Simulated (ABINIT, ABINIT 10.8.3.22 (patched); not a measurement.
**How the form of the self-energy moves the gap of TlBr (Pm-3m)**

Aim: compare treatments of exchange, screening and correlation for the gap of TlBr (Pm-3m).

Program: ABINIT 10.8.3.22 (patched build). Level of theory: PBE and many-body steps on it, plane waves. Results are calculated unless marked as measured.

## (1) Starting point

The structure is cubic, space group Pm-3m (No. 221). Conventional cell: a = 3.980 Å, b = 3.980 Å, c = 3.980 Å, α = 90.00°, β = 90.00°, γ = 90.00°. Tl has 8 Br at 3.45 Å nearest. Nearest to Br lie 8 Tl at 3.45 Å. Farther neighbours and most contacts between anions are not listed.

The cell and positions come from the Crystallography Open Database and are kept as given unless a step says otherwise. Spin-orbit coupling is left out unless a step names it.

## (2) Empty states on the mesh, 2×2×2 mesh, 61 bands

This step: ABINIT 10.8.3.22 (patched build); DFT, PBE, plane waves, norm-conserving pseudopotentials.

The sums over transitions need many empty states on a uniform mesh; this step solves for them.

run.abi reads:

```
acell 3*1.0 Angstrom
rprim 
  3.980000000000 0.000000000000 0.000000000000
  0.000000000000 3.980000000000 0.000000000000
  0.000000000000 0.000000000000 3.980000000000
ntypat 2
znucl 81 35
natom 2
typat 1 2
xred 
  0.000000000000 0.000000000000 0.000000000000
  0.500000000000 0.500000000000 0.500000000000
pp_dirpath "pseudos"
pseudos "Tl.upf, Br.upf"
ecut 27
ngkpt 2 2 2
nshiftk 1
shiftk 0 0 0
kptopt 1
chksymbreak 0
iscf -2
irdden 1
istwfk *1
nband 61
nbdbuf 4
tolwfr 1e-09
nstep 60
prtvol 0
indata_prefix "in"
outdata_prefix "out"
tmpdata_prefix "tmp"
```

Launch:

```bash
$ abinit run.abi > log
```

Numbers of over 12 decimals in the logs are rounded to 6 here.

Log:

```text
.Version 10.8.3.22 of ABINIT. v10.8.2 released Aug 2026.

 Symmetries : space group Pm -3 m (#221); Bravais cP (primitive cubic)
[... echo of the input left out ...]
== DATASET  1 ==================================================================
-   mpi_nproc: 1, omp_nthreads: -1 (-1 if OMP is not activated)

--- !DatasetInfo
iteration_state: {dtset: 1, }
dimensions: {natom: 2, nkpt: 4, mband: 61, nsppol: 1, nspinor: 1, nspden: 1, mpw: 2897, }
cutoff_energies: {ecut:  27.0, pawecutdg:  -1.0, }
[...]
1.37017    1.38484    1.38484    1.38484    1.46491    1.46491    1.46491    1.57015
   1.57015    1.57015    1.57638    1.61121    1.61121    1.63351    1.63351    1.63351
   1.66555    1.66555    1.73556    1.73556    1.73573
 prteigrs : prtvol=0 or 1, do not print more k-points.

== END DATASET(S) ==============================================================
================================================================================

 -outvars: echo values of variables after computation  --------
            nband          61
             nkpt           4
          spgroup         221
 [... the other variables as echoed above ...]

 Calculation completed.
```

Run time: 13 s. Hardware: 1 MPI rank of Arm Neoverse V2, shared host; peak memory 0.07 GiB.

This step gave:

```
gap                                                           : 1.863 eV
k of the valence top                                          : 0.5, 0, 0
k of the conduction bottom                                    : 0.5, 0, 0
least direct gap                                              : 1.863 eV
k points computed                                             : 4
lowest point of the top converged band, above the valence top : 41.92 eV
```

On this mesh the gap is 1.863 eV.

The density comes from a self-consistent run that is not shown.

## (3) Screening, 2×2×2 mesh, 57 bands, screening to 122.5 eV

The RPA dielectric matrix is built and inverted for each q.

This step: RPA screening on PBE, plane waves, norm-conserving pseudopotentials.

run.abi, as its differences from that of step 2:

```diff
@@ -20,10 +20,11 @@
 chksymbreak 0
-iscf -2
-irdden 1
 istwfk *1
-nband 61
-nbdbuf 4
-tolwfr 1e-09
-nstep 60
-prtvol 0
+occopt 1
+irdwfk 1
+optdriver 3
+nband 57
+ecuteps 4.5
+inclvkb 2
+awtr 1
+symchi 1
 indata_prefix "in"
```

Launch:

```bash
$ abinit run.abi > log
```

Log:

```text
.Version 10.8.3.22 of ABINIT. v10.8.2 released Aug 2026.

 Symmetries : space group Pm -3 m (#221); Bravais cP (primitive cubic)
[... echo of the input left out ...]
== DATASET  1 ==================================================================
-   mpi_nproc: 1, omp_nthreads: -1 (-1 if OMP is not activated)

--- !DatasetInfo
iteration_state: {dtset: 1, }
dimensions: {natom: 2, nkpt: 4, mband: 57, nsppol: 1, nspinor: 1, nspden: 1, mpw: 2897, }
cutoff_energies: {ecut:  27.0, pawecutdg:  -1.0, }
electrons: {nelect:   2.00000000E+01, charge:   0.00000000E+00, occopt:   1.00000000E+00, tsmear:   1.00000000E-02, }

 SCREENING: Calculation of the susceptibility and dielectric matrices

 Based on a program developped by R.W. Godby, V. Olevano, G. Onida, and L. Reining.
 Incorporated in ABINIT by V. Olevano, G.-M. Rignanese, and M. Torrent.
.Using double precision arithmetic ; gwpc =  8

[... cell and pseudopotentials left out ...]
--------------------------------------------------------------------------------

 ==== K-mesh for the wavefunctions ====
 Number of points in the irreducible wedge :     4
[... list of points left out ...]
 Together with 48 symmetry operations and time-reversal symmetry
 yields     8 points in the full Brillouin Zone.

 ==== Q-mesh for the screening function ====
 Number of points in the irreducible wedge :     4
[... list of points left out ...]
 Together with 48 symmetry operations and time-reversal symmetry
 yields     8 points in the full Brillouin Zone.

 setmesh: FFT mesh size selected  =    25x   25x   25
          total number of points  =        15625

 vcoul_init : cutoff-mode = AUXILIARY_FUNCTION
 q-points for optical limit:   1
     1)      0.000010    0.000020    0.000030

- screening: taking advantage of time-reversal symmetry
- Maximum band index for partially occupied states nbvw = 10
- Remaining bands to be divided among processors   nbcw = 47
- Number of bands treated by each node ~47

 Number of electrons calculated from density =   20.0000; Expected =   20.0000
 average of density, n =  0.047009
 r_s =    1.7189
 omega_plasma =   20.9145 [eV]

 calculating chi0 at frequencies [eV] :
  1    0.000000E+00    0.000000E+00
  2    0.000000E+00    2.091451E+01

--------------------------------------------------------------------------------
  q-point number  1        q = ( 0.000000, 0.000000, 0.000000) [r.l.u.]
--------------------------------------------------------------------------------
[... chi0 elements left out ...]
 For q-point:  0.000010 0.000020 0.000030
  dielectric constant =  15.9757
  dielectric constant without local fields =  18.1779

  Average fulfillment of the sum rule on Im[epsilon] for q-point    1 :     67.55  [%]
[... wings left out ...]
  q-point number  2        q = ( 0.500000, 0.000000, 0.000000) [r.l.u.]
--------------------------------------------------------------------------------
[... chi0 elements left out ...]
  Average fulfillment of the sum rule on Im[epsilon] for q-point    2 :     86.43  [%]

 [... 2 further q-points ...]
```

The job ended after 4.8 s (1 MPI rank; peak memory 0.13 GiB).

This step gave:

- ε∞ with local fields, on this mesh, along the program's q direction: 15.98
- the same without local fields: 18.18
- plasma frequency: 20.91 eV
- plane waves in the screening matrix: 179

Local fields lower ε∞ by 12 %. On a Γ-centred mesh this coarse the value itself is usually too large, while a short band sum pulls it down.

## (4) G0W0, Godby-Needs plasmon pole

The self-energy is evaluated for the states that the input lists, and the levels follow from it, in one-shot runs by the linearised quasiparticle equation.

This step: G0W0 on PBE, plane waves, norm-conserving pseudopotentials.

run.abi, as its differences from that of step 3:

```diff
@@ -23,8 +23,17 @@
 irdwfk 1
-optdriver 3
+optdriver 4
 nband 57
+gwcalctyp 0
+ecutsigx 27
+symsigma 1
+nkptgw 2
+kptgw 
+  0.5000000000 0.0000000000 0.0000000000
+  0.0000000000 0.0000000000 0.0000000000
+bdgw 
+  8 13
+  8 12
 ecuteps 4.5
-inclvkb 2
-awtr 1
-symchi 1
+irdscr 1
+ppmodel 1
 indata_prefix "in"
```

Launch:

```bash
$ abinit run.abi > log
```

Log:

```text
.Version 10.8.3.22 of ABINIT. v10.8.2 released Aug 2026.

 Symmetries : space group Pm -3 m (#221); Bravais cP (primitive cubic)
[... echo of the input left out ...]
== DATASET  1 ==================================================================
-   mpi_nproc: 1, omp_nthreads: -1 (-1 if OMP is not activated)

--- !DatasetInfo
iteration_state: {dtset: 1, }
dimensions: {natom: 2, nkpt: 4, mband: 57, nsppol: 1, nspinor: 1, nspden: 1, mpw: 2897, }
cutoff_energies: {ecut:  27.0, pawecutdg:  -1.0, }
electrons: {nelect:   2.00000000E+01, charge:   0.00000000E+00, occopt:   1.00000000E+00, tsmear:   1.00000000E-02, }

 SIGMA: Calculation of the GW corrections

 Based on a program developped by R.W. Godby, V. Olevano, G. Onida, and L. Reining.
 Incorporated in ABINIT by V. Olevano, G.-M. Rignanese, and M. Torrent.
.Using double precision arithmetic ; gwpc =  8

[... cell and pseudopotentials left out ...]
--------------------------------------------------------------------------------

 ==== K-mesh for the wavefunctions ====
 Number of points in the irreducible wedge :     4
[... list of points left out ...]
 Together with 48 symmetry operations and time-reversal symmetry
 yields     8 points in the full Brillouin Zone.

 ==== Q-mesh for screening function ====
 Number of points in the irreducible wedge :     4
[... list of points left out ...]
 Together with 48 symmetry operations and time-reversal symmetry
 yields     8 points in the full Brillouin Zone.

 vcoul_init : cutoff-mode = AUXILIARY_FUNCTION
 q-points for optical limit:   1
     1)      0.000010    0.000020    0.000030
 setmesh: FFT mesh size selected  =    36x   36x   36
          total number of points  =        46656

 Number of electrons calculated from density =   20.0000; Expected =   20.0000
 average of density, n =  0.047009
 r_s =    1.7189
 omega_plasma =   20.9145 [eV]

 === KS Band Gaps ===
  >>>> For spin  1
   Minimum direct gap =   1.8632 [eV], located at k-point      :   0.5000  0.0000  0.0000
   Fundamental gap    =   1.8632 [eV], Top of valence bands at :   0.5000  0.0000  0.0000
                                       Bottom of conduction at :   0.5000  0.0000  0.0000
 SIGMA fundamental parameters:
 PLASMON POLE MODEL  1
 number of plane-waves for SigmaX                 2897
 number of plane-waves for SigmaC and W            179
 number of plane-waves for wavefunctions          2897
 number of bands                                    57
 number of independent spin polarizations            1
 number of spinorial components                      1
 number of k-points in IBZ                           4
 number of q-points in IBZ                           4
 number of symmetry operations                      48
 number of k-points in BZ                            8
 number of q-points in BZ                            8
 number of frequencies for dSigma/dE                 9
 frequency step for dSigma/dE [eV]                0.25
 number of omega for Sigma on real axis              0
 max omega for Sigma on real axis  [eV]           0.00
 zcut for avoiding poles [eV]                     0.10

 EPSILON^-1 parameters (SCR file):
 dimension of the eps^-1 matrix on file            179
 dimension of the eps^-1 matrix used               179
 number of plane-waves for wavefunctions          2897
 number of bands                                    57
 number of q-points in IBZ                           4
 number of frequencies                               2
 number of real frequencies                          1
 number of imag frequencies                          1

 matrix elements of self-energy operator (all in [eV])

 Perturbative Calculation

--- !SelfEnergy_ee
iteration_state: {dtset: 1, }
kpoint     : [   0.500,    0.000,    0.000, ]
spin       : 1
KS_gap     :    1.863
QP_gap     :    2.362
Delta_QP_KS:    0.499
data: !SigmaeeData |
     Band     E0 <VxcDFT>   SigX SigC(E0)      Z dSigC/dE  Sig(E)    E-E0       E
        8   1.391 -13.101 -16.613   3.221   0.780  -0.282 -13.328  -0.227   1.164
        9   1.391 -13.101 -16.613   3.221   0.780  -0.282 -13.328  -0.227   1.164
       10   2.190 -13.375 -15.870   2.128   0.792  -0.262 -13.666  -0.290   1.900
       11   4.053  -8.537  -5.207  -3.074   0.815  -0.227  -8.328   0.209   4.262
       12   7.964  -9.384  -5.600  -3.263   0.811  -0.233  -8.962   0.422   8.386
       13   7.964  -9.384  -5.600  -3.263   0.811  -0.233  -8.962   0.422   8.386

--- !SelfEnergy_ee
iteration_state: {dtset: 1, }
kpoint     : [   0.000,    0.000,    0.000, ]
spin       : 1
KS_gap     :    8.318
QP_gap     :    9.137
Delta_QP_KS:    0.819
data: !SigmaeeData |
     Band     E0 <VxcDFT>   SigX SigC(E0)      Z dSigC/dE  Sig(E)    E-E0       E
        8   0.893 -12.426 -16.077   3.221   0.778  -0.286 -12.760  -0.335   0.558
        9   0.893 -12.426 -16.077   3.221   0.778  -0.286 -12.760  -0.335   0.558
       10   0.893 -12.426 -16.077   3.221   0.778  -0.286 -12.760  -0.335   0.558
       11   9.211  -7.982  -3.334  -4.049   0.809  -0.236  -7.497   0.485   9.695
       12   9.211  -7.982  -3.334  -4.049   0.809  -0.236  -7.497   0.485   9.695

== END DATASET(S) ==============================================================
================================================================================

 -outvars: echo values of variables after computation  --------
           etotal      0.0000000000E+00
            nband          57
             nkpt           4
          spgroup         221
 [... the other variables as echoed above ...]

 Calculation completed.
```

It took 6 s on 1 MPI rank; peak memory 0.14 GiB.

This step gave:

| Property | Result |
| --- | --- |
| G0W0 gap on the points computed | 2.362 eV |
| starting gap on the mesh | 1.863 eV |
| k of the valence top | 0.5, 0, 0 |
| k of the conduction bottom | 0.5, 0, 0 |
| Z at the valence top | 0.792 |
| Z at the conduction bottom | 0.815 |
| least direct G0W0 gap on the computed points | 2.362 eV |

The gap on the mesh goes from 1.86 eV to 2.36 eV, a correction of +0.50 eV.

## (5) G0W0, Hybertsen-Louie plasmon pole

run.abi, as its differences from that of step 4:

```diff
@@ -37,3 +37,3 @@
 irdscr 1
-ppmodel 1
+ppmodel 2
 indata_prefix "in"
```

Launch:

```bash
$ abinit run.abi > log
```

Log:

```text
.Version 10.8.3.22 of ABINIT. v10.8.2 released Aug 2026.

 Symmetries : space group Pm -3 m (#221); Bravais cP (primitive cubic)
[... echo of the input left out ...]
== DATASET  1 ==================================================================
-   mpi_nproc: 1, omp_nthreads: -1 (-1 if OMP is not activated)

--- !DatasetInfo
iteration_state: {dtset: 1, }
dimensions: {natom: 2, nkpt: 4, mband: 57, nsppol: 1, nspinor: 1, nspden: 1, mpw: 2897, }
cutoff_energies: {ecut:  27.0, pawecutdg:  -1.0, }
electrons: {nelect:   2.00000000E+01, charge:   0.00000000E+00, occopt:   1.00000000E+00, tsmear:   1.00000000E-02, }

 SIGMA: Calculation of the GW corrections

 Based on a program developped by R.W. Godby, V. Olevano, G. Onida, and L. Reining.
 Incorporated in ABINIT by V. Olevano, G.-M. Rignanese, and M. Torrent.
.Using double precision arithmetic ; gwpc =  8

[... cell and pseudopotentials left out ...]
--------------------------------------------------------------------------------

 ==== K-mesh for the wavefunctions ====
 Number of points in the irreducible wedge :     4
[... list of points left out ...]
 Together with 48 symmetry operations and time-reversal symmetry
 yields     8 points in the full Brillouin Zone.

 ==== Q-mesh for screening function ====
 Number of points in the irreducible wedge :     4
[... list of points left out ...]
 Together with 48 symmetry operations and time-reversal symmetry
 yields     8 points in the full Brillouin Zone.

 vcoul_init : cutoff-mode = AUXILIARY_FUNCTION
 q-points for optical limit:   1
     1)      0.000010    0.000020    0.000030
 setmesh: FFT mesh size selected  =    36x   36x   36
          total number of points  =        46656

 Number of electrons calculated from density =   20.0000; Expected =   20.0000
[...]
number of omega for Sigma on real axis              0
 max omega for Sigma on real axis  [eV]           0.00
 zcut for avoiding poles [eV]                     0.10

 EPSILON^-1 parameters (SCR file):
 dimension of the eps^-1 matrix on file            179
 dimension of the eps^-1 matrix used               179
 number of plane-waves for wavefunctions          2897
 number of bands                                    57
 number of q-points in IBZ                           4
 number of frequencies                               2
 number of real frequencies                          1
 number of imag frequencies                          1

 matrix elements of self-energy operator (all in [eV])

 Perturbative Calculation

--- !SelfEnergy_ee
iteration_state: {dtset: 1, }
kpoint     : [   0.500,    0.000,    0.000, ]
spin       : 1
KS_gap     :    1.863
QP_gap     :    2.360
Delta_QP_KS:    0.497
data: !SigmaeeData |
     Band     E0 <VxcDFT>   SigX SigC(E0)      Z dSigC/dE  Sig(E)    E-E0       E
        8   1.391 -13.101 -16.613   2.926   0.824  -0.213 -13.584  -0.483   0.908
        9   1.391 -13.101 -16.613   2.926   0.824  -0.213 -13.584  -0.483   0.908
       10   2.190 -13.375 -15.870   1.928   0.830  -0.205 -13.845  -0.470   1.720
[...]
--- !SelfEnergy_ee
iteration_state: {dtset: 1, }
kpoint     : [   0.000,    0.000,    0.000, ]
spin       : 1
KS_gap     :    8.318
QP_gap     :    9.313
Delta_QP_KS:    0.995
data: !SigmaeeData |
     Band     E0 <VxcDFT>   SigX SigC(E0)      Z dSigC/dE  Sig(E)    E-E0       E
[...]
11   9.211  -7.982  -3.334  -4.177   0.843  -0.186  -7.585   0.397   9.608
       12   9.211  -7.982  -3.334  -4.177   0.843  -0.186  -7.585   0.397   9.608

== END DATASET(S) ==============================================================
================================================================================

 -outvars: echo values of variables after computation  --------
           etotal      0.0000000000E+00
            nband          57
             nkpt           4
          spgroup         221
 [... the other variables as echoed above ...]

 Calculation completed.
```

It took 5.8 s on 1 MPI rank; peak memory 0.14 GiB.

Numbers from this step:

```
G0W0 gap on the points computed              : 2.361 eV
starting gap on the mesh                     : 1.863 eV
k of the valence top                         : 0.5, 0, 0
k of the conduction bottom                   : 0.5, 0, 0
Z at the valence top                         : 0.83
Z at the conduction bottom                   : 0.842
least direct G0W0 gap on the computed points : 2.361 eV
```

Against G0W0 in ABINIT (2×2×2 mesh, 57 bands, screening to 122.5 eV, Godby-Needs plasmon pole), the gap moves by −0.001 eV.

## (6) G0W0, von der Linden-Horsch plasmon pole

run.abi, as its differences from that of step 5:

```diff
@@ -37,3 +37,3 @@
 irdscr 1
-ppmodel 2
+ppmodel 3
 indata_prefix "in"
```

Launch:

```bash
$ abinit run.abi > log
```

Log:

```text
.Version 10.8.3.22 of ABINIT. v10.8.2 released Aug 2026.

 Symmetries : space group Pm -3 m (#221); Bravais cP (primitive cubic)
[... echo of the input left out ...]
== DATASET  1 ==================================================================
-   mpi_nproc: 1, omp_nthreads: -1 (-1 if OMP is not activated)

--- !DatasetInfo
iteration_state: {dtset: 1, }
dimensions: {natom: 2, nkpt: 4, mband: 57, nsppol: 1, nspinor: 1, nspden: 1, mpw: 2897, }
cutoff_energies: {ecut:  27.0, pawecutdg:  -1.0, }
[...]
Band     E0 <VxcDFT>   SigX SigC(E0)      Z dSigC/dE  Sig(E)    E-E0       E
[...]
11   9.211  -7.982  -3.334  -4.255   0.857  -0.167  -7.645   0.337   9.547
       12   9.211  -7.982  -3.334  -4.255   0.857  -0.167  -7.645   0.337   9.547

== END DATASET(S) ==============================================================
================================================================================

 -outvars: echo values of variables after computation  --------
           etotal      0.0000000000E+00
            nband          57
             nkpt           4
          spgroup         221
 [... the other variables as echoed above ...]

 Calculation completed.
```

It took 3.4 s on 1 MPI rank; peak memory 0.14 GiB.

This step gave:

```yaml
g0w0_gap_on_the_points_computed: 2.363 eV
starting_gap_on_the_mesh: 1.863 eV
k_of_the_valence_top: 0.5, 0, 0
k_of_the_conduction_bottom: 0.5, 0, 0
least_direct_g0w0_gap_on_the_computed_points: 2.363 eV
```

Against G0W0 in ABINIT (2×2×2 mesh, 57 bands, screening to 122.5 eV, Godby-Needs plasmon pole), the gap moves by +0.001 eV.

(Part 1 of 3 ends here.)

[Paths, hosts, dates, memory and timing lines, banners, echoed tables and standing remarks are left out of the program output.]

[Logs are printed without paths, hosts, clocks, repeated set-up lines and the standing remarks that a program may print on its own settings, such as how far it seeks lower states.]

[Runs of the session that timed out or met a known fault of the program may be left out.]

[Hosts, paths, dates, database ids (printed as entryN), source tags and the programs' standing remarks are cut or masked in the printed files.]

[G0W0 gaps are taken among the corrected bands and points alone; a level outside them can change the order at an edge.]

[Where the unnamed code stands beside ABINIT at settings called matched, ABINIT's density can come from a denser mesh and the files from another edition; pairs whose starting gaps differed by over 0.03 eV were left out, so agreement reads better than it is.]
